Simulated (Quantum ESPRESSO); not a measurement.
# BaO2: deformation potentials from strained cells, part 2 of 3

What does a small strain do to the gap and valleys of BaO2? The cell was relaxed beforehand at this level; its volume lies 18.0 % under that of the starting entry.

Quantum ESPRESSO 7.5; DFT LDA, scalar-relativistic, plane waves, GBRV ultrasoft pseudopotentials.

So far. Step 2 (Ground state): At this level the gap is 1.66 eV on the k-mesh of the self-consistent run, which can miss the band edges. Step 3 (Curvature at the band edges): The refined gap is 1.656 eV, within a few meV of the value on the ground-state mesh. Spin–orbit coupling is left out, and with these heavy atoms it can move the edges and change the masses.

**9. Strained cell: along x, +1 %**

Input file bands.in:

```
 &control
  verbosity = 'high'
    calculation='bands',
    prefix='x',
    outdir='./tmp',
    pseudo_dir='./pseudo',
 /
 &system
  nbnd = 17
    ibrav=0,
    nat=3,
    ntyp=2,
    ecutwfc=45.0,
    ecutrho=270.0,
    occupations='fixed',
 /
 &electrons
  diago_full_acc = .true.
  diago_thr_init = 1.0d-9
    conv_thr=1.0d-10,
    mixing_beta=0.7,
    electron_maxstep=100,
 /
 ATOMIC_SPECIES
 Ba    137.3270  Ba.upf
 O      15.9990  O.upf
CELL_PARAMETERS angstrom
     1.973817005   -3.408227219    0.000000000
     1.973817005    3.408227219    0.000000000
     0.000000000    0.000000000    3.460118279
ATOMIC_POSITIONS crystal
 Ba     0.000000000   0.000000000   0.000000000
 O      0.391315706   0.608684294   0.500000000
 O      0.608684294   0.391315706   0.500000000
K_POINTS crystal
 2
   0.000000000  0.000000000  0.000000000 1
   0.500000000  0.500000000  0.500000000 1
```

Command:

```console
$ OMP_NUM_THREADS=1 mpirun -n 4 pw.x -nk 4 -in bands.in > bands.out
```

The log of the run:

```text
[banner, memory and clock lines left out]
Program PWSCF v.7.5

     Atomic positions and unit cell read from directory:
     ./tmp/x.save/

     Message from routine setup:
     using ibrav=0 with symmetry is DISCOURAGED, use correct ibrav instead

     Message from routine divide_et_impera:
     suboptimal parallelization: some nodes have no k-points

     G-vector sticks info

     bravais-lattice index     =            0
     lattice parameter (alat)  =       7.4427  a.u.
     unit-cell volume          =     314.1615 (a.u.)^3
     number of atoms/cell      =            3
[...]
Davidson diagonalization with overlap

     Computing kpt #:     1  of     1 on this pool

     ethr =  1.00E-09,  avg # of iterations = 40.5

     End of band structure calculation

          k = 0.0000 0.0000 0.0000 (  1591 PWs)   bands (ev):

   -17.1136 -11.2051  -4.3643  -1.9411  -1.4837  -1.4764   2.9633   5.8747
     6.3704   7.6266   9.4297  11.2228  14.2573  14.3726  15.5648  16.0048
    17.7329

          k = 0.9977 0.0000 0.5691 (  1604 PWs)   bands (ev):

   -16.5646 -11.4244  -5.1638  -2.4821  -2.4763  -1.5798   3.9371   4.2876
     4.7697   8.7621   9.5860  12.0026  15.9724  16.0978  18.2153  18.3011
    18.3854

     XML data file, pseudopotentials, collected wavefunctions
```

It took 1.2 s on 4 MPI ranks of Arm Neoverse V2, shared host; peak memory 0.14 GiB; 4.6 s of CPU time.

From the highest filled level of the list; bands 1 to 11 are filled. Levels at the listed points:

| k1 | k2 | k3 | band 9 (eV) | band 10 (eV) | band 11 (eV) | band 12 (eV) | band 13 (eV) | band 14 (eV) |
| --- | --- | --- | --- | --- | --- | --- | --- | --- |
| 0 | 0 | 0 | -3.216 | -1.959 | -0.1563 | 1.637 | 4.671 | 4.787 |
| 0.5 | 0.5 | 0.5 | -4.816 | -0.8239 | 0 | 2.417 | 6.386 | 6.512 |

**10. Ground state of the strained cell: along x, -1 %**

The opposite sign, so that central differences cancel the even orders.

The cell differs from the one that the last finished run ended in (a 3.939 → 3.919 Å, b 3.939 → 3.919 Å, γ 119.8 → 120.8°).

Input file relax.in:

```
 &control
    calculation='relax',
    prefix='x',
    outdir='./tmp',
    pseudo_dir='./pseudo',
    tprnfor=.true.,
    tstress=.true.,
    forc_conv_thr=1.5d-04,
    etot_conv_thr=1.0d-06,
    nstep=40,
 /
 &system
    ibrav=0,
    nat=3,
    ntyp=2,
    ecutwfc=45.0,
    ecutrho=270.0,
    occupations='fixed',
    nbnd=13,
 /
 &electrons
    conv_thr=1.0d-10,
    mixing_beta=0.7,
    electron_maxstep=100,
 /
 &ions
 /
ATOMIC_SPECIES
 Ba    137.3270  Ba.upf
 O      15.9990  O.upf
CELL_PARAMETERS angstrom
     1.934731519   -3.408227219    0.000000000
     1.934731519    3.408227219    0.000000000
     0.000000000    0.000000000    3.460118279
ATOMIC_POSITIONS crystal
 Ba     0.000000000   0.000000000   0.000000000
 O      0.391342786   0.608657214   0.500000000
 O      0.608657214   0.391342786   0.500000000
K_POINTS automatic
 6 6 6 0 0 0
```

Command:

```console
$ OMP_NUM_THREADS=1 mpirun -n 4 pw.x -nk 4 -in relax.in > relax.out
```

The log of the run:

```text
[banner, memory and clock lines left out]
Program PWSCF v.7.5

     Message from routine setup:
     using ibrav=0 with symmetry is DISCOURAGED, use correct ibrav instead

     G-vector sticks info

     bravais-lattice index     =            0
     lattice parameter (alat)  =       7.4060  a.u.
     unit-cell volume          =     307.9405 (a.u.)^3
     number of atoms/cell      =            3
     number of atomic types    =            2
     number of electrons       =        22.00
[...]
(criteria: energy <  1.0E-06 Ry, force <  1.5E-04 Ry/Bohr)

     End of BFGS Geometry Optimization

     Final energy             =    -135.0311021506 Ry

     File ./tmp/x.bfgs deleted, as requested
Begin final coordinates

ATOMIC_POSITIONS (crystal)
Ba               0.0000000000        0.0000000000        0.0000000000
O                0.3913223116        0.6086776884        0.5000000000
O                0.6086776884        0.3913223116        0.5000000000
End final coordinates

     XML data file, charge density, pseudopotentials, collected wavefunctions
[key lines of the parts left out:]
!    total energy              =    -135.03110215 Ry
convergence has been achieved in   5 iterations
```

Run time: 7.7 s. Hardware: 4 MPI ranks; peak memory 0.14 GiB.

Hardly anything moved in the relaxation; the energy changed by under 0.2 meV an atom.

**11. Strained cell: along x, -1 %**

Changes to bands.in since step 9:

```diff
@@ -27,4 +27,4 @@
 CELL_PARAMETERS angstrom
-     1.973817005   -3.408227219    0.000000000
-     1.973817005    3.408227219    0.000000000
+     1.934731519   -3.408227219    0.000000000
+     1.934731519    3.408227219    0.000000000
      0.000000000    0.000000000    3.460118279
@@ -32,4 +32,4 @@
  Ba     0.000000000   0.000000000   0.000000000
- O      0.391315706   0.608684294   0.500000000
- O      0.608684294   0.391315706   0.500000000
+ O      0.391322312   0.608677688   0.500000000
+ O      0.608677688   0.391322312   0.500000000
 K_POINTS crystal
```

Command:

```console
$ OMP_NUM_THREADS=1 mpirun -n 4 pw.x -nk 4 -in bands.in > bands.out
```

The log of the run:

```text
[banner, memory and clock lines left out]
Program PWSCF v.7.5

     Atomic positions and unit cell read from directory:
     ./tmp/x.save/

     Message from routine setup:
     using ibrav=0 with symmetry is DISCOURAGED, use correct ibrav instead

     Message from routine divide_et_impera:
     suboptimal parallelization: some nodes have no k-points

     G-vector sticks info

     bravais-lattice index     =            0
     lattice parameter (alat)  =       7.4060  a.u.
     unit-cell volume          =     307.9405 (a.u.)^3
     number of atoms/cell      =            3
[...]
Davidson diagonalization with overlap

     Computing kpt #:     1  of     1 on this pool

     ethr =  1.00E-09,  avg # of iterations = 69.0

     End of band structure calculation

          k = 0.0000 0.0000 0.0000 (  1563 PWs)   bands (ev):

   -16.8090 -10.9798  -4.1652  -1.5968  -1.1990  -1.0856   3.1251   6.1403
     6.6501   7.8551   9.6029  11.4720  14.5193  14.6757  15.9529  16.4587
    18.1074

          k = 1.0128 0.0000 0.5663 (  1580 PWs)   bands (ev):

   -16.2180 -11.2723  -5.0051  -2.1983  -2.0542  -1.2029   4.1381   4.4892
     5.0290   8.9995   9.7973  12.3119  16.2545  16.3339  18.5316  18.6794
    18.7650

     XML data file, pseudopotentials, collected wavefunctions
```

Elapsed: 1.4 s, on 4 MPI ranks; peak memory 0.14 GiB; 5.1 s of CPU time.

From the highest filled level of the list; bands 1 to 11 are filled. Levels at the listed points:

| k1 | k2 | k3 | band 9 (eV) | band 10 (eV) | band 11 (eV) | band 12 (eV) | band 13 (eV) | band 14 (eV) |
| --- | --- | --- | --- | --- | --- | --- | --- | --- |
| 0 | 0 | 0 | -3.147 | -1.942 | -0.1945 | 1.675 | 4.722 | 4.878 |
| 0.5 | 0.5 | 0.5 | -4.768 | -0.7978 | 0 | 2.514 | 6.457 | 6.537 |

**12. Ground state of the strained cell: along y, +1 %**

A stretch along y gives the potentials and stresses for that axis.

The cell differs from the one that the last finished run ended in (a 3.919 → 3.958 Å, b 3.919 → 3.958 Å).

Changes to relax.in since step 10:

```diff
@@ -31,4 +31,4 @@
 CELL_PARAMETERS angstrom
-     1.934731519   -3.408227219    0.000000000
-     1.934731519    3.408227219    0.000000000
+     1.954274262   -3.442309491    0.000000000
+     1.954274262    3.442309491    0.000000000
      0.000000000    0.000000000    3.460118279
```

Command:

```console
$ OMP_NUM_THREADS=1 mpirun -n 4 pw.x -nk 4 -in relax.in > relax.out
```

The log of the run:

```text
[banner, memory and clock lines left out]
Program PWSCF v.7.5

     Message from routine setup:
     using ibrav=0 with symmetry is DISCOURAGED, use correct ibrav instead

     G-vector sticks info

     bravais-lattice index     =            0
     lattice parameter (alat)  =       7.4802  a.u.
     unit-cell volume          =     314.1615 (a.u.)^3
     number of atoms/cell      =            3
     number of atomic types    =            2
     number of electrons       =        22.00
[...]
bfgs converged in   4 scf cycles and   3 bfgs steps
     (criteria: energy <  1.0E-06 Ry, force <  1.5E-04 Ry/Bohr)

     End of BFGS Geometry Optimization

     Final energy             =    -135.0313222675 Ry

     File ./tmp/x.bfgs deleted, as requested
Begin final coordinates

ATOMIC_POSITIONS (crystal)
[...]
O                0.3923131265        0.6076868735        0.5000000000
O                0.6076868735        0.3923131265        0.5000000000
End final coordinates

     XML data file, charge density, pseudopotentials, collected wavefunctions
[key lines of the parts left out:]
!    total energy              =    -135.03132227 Ry
convergence has been achieved in   5 iterations
```

It took 14 s on 4 MPI ranks; peak memory 0.14 GiB.

The relaxation ends 0.7 meV an atom lower, with a largest force of 9.1e-5 eV/Å.

**13. Strained cell: along y, +1 %**

Changes to bands.in since step 11:

```diff
@@ -27,4 +27,4 @@
 CELL_PARAMETERS angstrom
-     1.934731519   -3.408227219    0.000000000
-     1.934731519    3.408227219    0.000000000
+     1.954274262   -3.442309491    0.000000000
+     1.954274262    3.442309491    0.000000000
      0.000000000    0.000000000    3.460118279
@@ -32,4 +32,4 @@
  Ba     0.000000000   0.000000000   0.000000000
- O      0.391322312   0.608677688   0.500000000
- O      0.608677688   0.391322312   0.500000000
+ O      0.392313126   0.607686874   0.500000000
+ O      0.607686874   0.392313126   0.500000000
 K_POINTS crystal
```

Command:

```console
$ OMP_NUM_THREADS=1 mpirun -n 4 pw.x -nk 4 -in bands.in > bands.out
```

The log of the run:

```text
[banner, memory and clock lines left out]
Program PWSCF v.7.5

     Atomic positions and unit cell read from directory:
     ./tmp/x.save/

     Message from routine setup:
     using ibrav=0 with symmetry is DISCOURAGED, use correct ibrav instead

     Message from routine divide_et_impera:
     suboptimal parallelization: some nodes have no k-points

     G-vector sticks info

     bravais-lattice index     =            0
     lattice parameter (alat)  =       7.4802  a.u.
     unit-cell volume          =     314.1615 (a.u.)^3
     number of atoms/cell      =            3
[...]
Davidson diagonalization with overlap

     Computing kpt #:     1  of     1 on this pool

     ethr =  1.00E-09,  avg # of iterations = 52.0

     End of band structure calculation

          k = 0.0000 0.0000 0.0000 (  1599 PWs)   bands (ev):

   -17.0958 -11.2154  -4.4335  -1.9211  -1.4738  -1.4357   2.9355   5.8758
     6.3576   7.6438   9.3658  11.2322  14.2476  14.2706  15.5848  16.1312
    17.7595

          k = 1.0127 0.0000 0.5720 (  1604 PWs)   bands (ev):

   -16.5413 -11.4809  -5.1920  -2.4452  -2.4082  -1.5223   3.9296   4.2681
     4.7492   8.7301   9.5097  11.9978  15.8826  16.0906  18.2230  18.3477
    18.3624

     XML data file, pseudopotentials, collected wavefunctions
```

Elapsed: 1.3 s, on 4 MPI ranks; peak memory 0.14 GiB.

From the highest filled level of the list; bands 1 to 11 are filled. Levels at the listed points:

| k1 | k2 | k3 | band 9 (eV) | band 10 (eV) | band 11 (eV) | band 12 (eV) | band 13 (eV) | band 14 (eV) |
| --- | --- | --- | --- | --- | --- | --- | --- | --- |
| 0 | 0 | 0 | -3.152 | -1.866 | -0.1439 | 1.722 | 4.738 | 4.761 |
| 0.5 | 0.5 | 0.5 | -4.761 | -0.7796 | 0 | 2.488 | 6.373 | 6.581 |

**14. Ground state of the strained cell: along y, -1 %**

The opposite sign, so that central differences cancel the even orders.

The cell differs from the one that the last finished run ended in (a 3.958 → 3.899 Å, b 3.958 → 3.899 Å, γ 120.8 → 119.8°).

Changes to relax.in since step 12:

```diff
@@ -31,4 +31,4 @@
 CELL_PARAMETERS angstrom
-     1.954274262   -3.442309491    0.000000000
-     1.954274262    3.442309491    0.000000000
+     1.954274262   -3.374144947    0.000000000
+     1.954274262    3.374144947    0.000000000
      0.000000000    0.000000000    3.460118279
```

Command:

```console
$ OMP_NUM_THREADS=1 mpirun -n 4 pw.x -nk 4 -in relax.in > relax.out
```

The log of the run:

```text
[banner, memory and clock lines left out]
Program PWSCF v.7.5

     Message from routine setup:
     using ibrav=0 with symmetry is DISCOURAGED, use correct ibrav instead

     G-vector sticks info

     bravais-lattice index     =            0
     lattice parameter (alat)  =       7.3685  a.u.
     unit-cell volume          =     307.9405 (a.u.)^3
     number of atoms/cell      =            3
     number of atomic types    =            2
     number of electrons       =        22.00
[...]
bfgs converged in   3 scf cycles and   2 bfgs steps
     (criteria: energy <  1.0E-06 Ry, force <  1.5E-04 Ry/Bohr)

     End of BFGS Geometry Optimization

     Final energy             =    -135.0312463791 Ry

     File ./tmp/x.bfgs deleted, as requested
Begin final coordinates

ATOMIC_POSITIONS (crystal)
[...]
O                0.3903177640        0.6096822360        0.5000000000
O                0.6096822360        0.3903177640        0.5000000000
End final coordinates

     XML data file, charge density, pseudopotentials, collected wavefunctions
[key lines of the parts left out:]
!    total energy              =    -135.03124638 Ry
convergence has been achieved in   6 iterations
```

The job ended after 11 s (4 MPI ranks; peak memory 0.14 GiB).

The relaxation ends 0.8 meV an atom lower, with a largest force of 3.7e-4 eV/Å.

**15. Strained cell: along y, -1 %**

Changes to bands.in since step 13:

```diff
@@ -27,4 +27,4 @@
 CELL_PARAMETERS angstrom
-     1.954274262   -3.442309491    0.000000000
-     1.954274262    3.442309491    0.000000000
+     1.954274262   -3.374144947    0.000000000
+     1.954274262    3.374144947    0.000000000
      0.000000000    0.000000000    3.460118279
@@ -32,4 +32,4 @@
  Ba     0.000000000   0.000000000   0.000000000
- O      0.392313126   0.607686874   0.500000000
- O      0.607686874   0.392313126   0.500000000
+ O      0.390317764   0.609682236   0.500000000
+ O      0.609682236   0.390317764   0.500000000
 K_POINTS crystal
```

Command:

```console
$ OMP_NUM_THREADS=1 mpirun -n 4 pw.x -nk 4 -in bands.in > bands.out
```

The log of the run:

```text
[banner, memory and clock lines left out]
Program PWSCF v.7.5

     Atomic positions and unit cell read from directory:
     ./tmp/x.save/

     Message from routine setup:
     using ibrav=0 with symmetry is DISCOURAGED, use correct ibrav instead

     Message from routine divide_et_impera:
     suboptimal parallelization: some nodes have no k-points

     G-vector sticks info

     bravais-lattice index     =            0
     lattice parameter (alat)  =       7.3685  a.u.
     unit-cell volume          =     307.9405 (a.u.)^3
     number of atoms/cell      =            3
[...]
Davidson diagonalization with overlap

     Computing kpt #:     1  of     1 on this pool

     ethr =  1.00E-09,  avg # of iterations = 56.0

     End of band structure calculation

          k = 0.0000 0.0000 0.0000 (  1567 PWs)   bands (ev):

   -16.8249 -10.9727  -4.0938  -1.6169  -1.2061  -1.1256   3.1540   6.1354
     6.6627   7.8359   9.6686  11.4631  14.5303  14.7906  15.9248  16.3281
    18.0797

          k = 0.9976 0.0000 0.5635 (  1584 PWs)   bands (ev):

   -16.2393 -11.2158  -4.9765  -2.2294  -2.1301  -1.2626   4.1423   4.5058
     5.0489   9.0324   9.8762  12.3210  16.3444  16.3473  18.5276  18.6175
    18.8066

     XML data file, pseudopotentials, collected wavefunctions
```

Elapsed: 1.3 s, on 4 MPI ranks; peak memory 0.14 GiB; 4.8 s of CPU time.

From the highest filled level of the list; bands 1 to 11 are filled. Levels at the listed points:

| k1 | k2 | k3 | band 9 (eV) | band 10 (eV) | band 11 (eV) | band 12 (eV) | band 13 (eV) | band 14 (eV) |
| --- | --- | --- | --- | --- | --- | --- | --- | --- |
| 0 | 0 | 0 | -3.213 | -2.04 | -0.2076 | 1.587 | 4.654 | 4.914 |
| 0.5 | 0.5 | 0.5 | -4.827 | -0.8438 | 0 | 2.445 | 6.468 | 6.471 |

**16. Ground state of the strained cell: along z, +1 %**

A stretch along z gives the potentials and stresses for that axis.

The cell differs from the one that the last finished run ended in (a 3.899 → 3.929 Å, b 3.899 → 3.929 Å, c 3.460 → 3.495 Å, γ 119.8 → 120.3°).

Changes to relax.in since step 14:

```diff
@@ -31,5 +31,5 @@
 CELL_PARAMETERS angstrom
-     1.954274262   -3.374144947    0.000000000
-     1.954274262    3.374144947    0.000000000
-     0.000000000    0.000000000    3.460118279
+     1.954274262   -3.408227219    0.000000000
+     1.954274262    3.408227219    0.000000000
+     0.000000000    0.000000000    3.494719462
 ATOMIC_POSITIONS crystal
```

Command:

```console
$ OMP_NUM_THREADS=1 mpirun -n 4 pw.x -nk 4 -in relax.in > relax.out
```

The log of the run:

```text
[banner, memory and clock lines left out]
Program PWSCF v.7.5

     Message from routine setup:
     using ibrav=0 with symmetry is DISCOURAGED, use correct ibrav instead

     G-vector sticks info

     bravais-lattice index     =            0
     lattice parameter (alat)  =       7.4243  a.u.
     unit-cell volume          =     314.1615 (a.u.)^3
     number of atoms/cell      =            3
     number of atomic types    =            2
     number of electrons       =        22.00
[...]
(criteria: energy <  1.0E-06 Ry, force <  1.5E-04 Ry/Bohr)

     End of BFGS Geometry Optimization

     Final energy             =    -135.0311992762 Ry

     File ./tmp/x.bfgs deleted, as requested
Begin final coordinates

ATOMIC_POSITIONS (crystal)
Ba               0.0000000000        0.0000000000        0.0000000000
O                0.3913118229        0.6086881771        0.5000000000
O                0.6086881771        0.3913118229        0.5000000000
End final coordinates

     XML data file, charge density, pseudopotentials, collected wavefunctions
[key lines of the parts left out:]
!    total energy              =    -135.03119928 Ry
convergence has been achieved in   5 iterations
```

Elapsed: 8 s, on 4 MPI ranks; peak memory 0.14 GiB.

**17. Strained cell: along z, +1 %**

Changes to bands.in since step 15:

```diff
@@ -27,9 +27,9 @@
 CELL_PARAMETERS angstrom
-     1.954274262   -3.374144947    0.000000000
-     1.954274262    3.374144947    0.000000000
-     0.000000000    0.000000000    3.460118279
+     1.954274262   -3.408227219    0.000000000
+     1.954274262    3.408227219    0.000000000
+     0.000000000    0.000000000    3.494719462
 ATOMIC_POSITIONS crystal
  Ba     0.000000000   0.000000000   0.000000000
- O      0.390317764   0.609682236   0.500000000
- O      0.609682236   0.390317764   0.500000000
+ O      0.391311823   0.608688177   0.500000000
+ O      0.608688177   0.391311823   0.500000000
 K_POINTS crystal
```

Command:

```console
$ OMP_NUM_THREADS=1 mpirun -n 4 pw.x -nk 4 -in bands.in > bands.out
```

The log of the run:

```text
[banner, memory and clock lines left out]
Program PWSCF v.7.5

     Atomic positions and unit cell read from directory:
     ./tmp/x.save/

     Message from routine setup:
     using ibrav=0 with symmetry is DISCOURAGED, use correct ibrav instead

     Message from routine divide_et_impera:
     suboptimal parallelization: some nodes have no k-points

     G-vector sticks info

     bravais-lattice index     =            0
     lattice parameter (alat)  =       7.4243  a.u.
     unit-cell volume          =     314.1615 (a.u.)^3
     number of atoms/cell      =            3
[...]
Davidson diagonalization with overlap

     Computing kpt #:     1  of     1 on this pool

     ethr =  1.00E-09,  avg # of iterations = 30.0

     End of band structure calculation

          k = 0.0000 0.0000 0.0000 (  1593 PWs)   bands (ev):

   -17.0940 -11.2034  -4.3517  -1.8908  -1.5382  -1.4369   2.9615   5.8658
     6.3638   7.6785   9.3975  11.2238  14.2809  14.3315  15.5199  16.0100
    17.6905

          k = 1.0052 0.0000 0.5621 (  1616 PWs)   bands (ev):

   -16.5623 -11.4330  -5.1782  -2.5024  -2.3590  -1.5615   3.9758   4.3050
     4.8011   8.7690   9.6103  12.0556  15.9138  15.9924  18.1754  18.3155
    18.3990

     XML data file, pseudopotentials, collected wavefunctions
```

Elapsed: 1.2 s, on 4 MPI ranks; peak memory 0.14 GiB; 4.5 s of CPU time.

From the highest filled level of the list; bands 1 to 11 are filled. Levels at the listed points:

| k1 | k2 | k3 | band 9 (eV) | band 10 (eV) | band 11 (eV) | band 12 (eV) | band 13 (eV) | band 14 (eV) |
| --- | --- | --- | --- | --- | --- | --- | --- | --- |
| 0 | 0 | 0 | -3.247 | -1.932 | -0.2127 | 1.613 | 4.671 | 4.721 |
| 0.5 | 0.5 | 0.5 | -4.809 | -0.8413 | 0 | 2.445 | 6.303 | 6.382 |

(Continued in part 3 of 3.)

[Launcher and loader lines and one remark on files are left out of these logs.]

[Logs are printed without paths, hosts, clocks, repeated set-up lines and the standing remarks that a program may print on its own settings, such as how far it seeks lower states.]

[Hosts, paths, dates, database ids (printed as entryN), source tags and the programs' standing remarks are cut or masked in the printed files.]
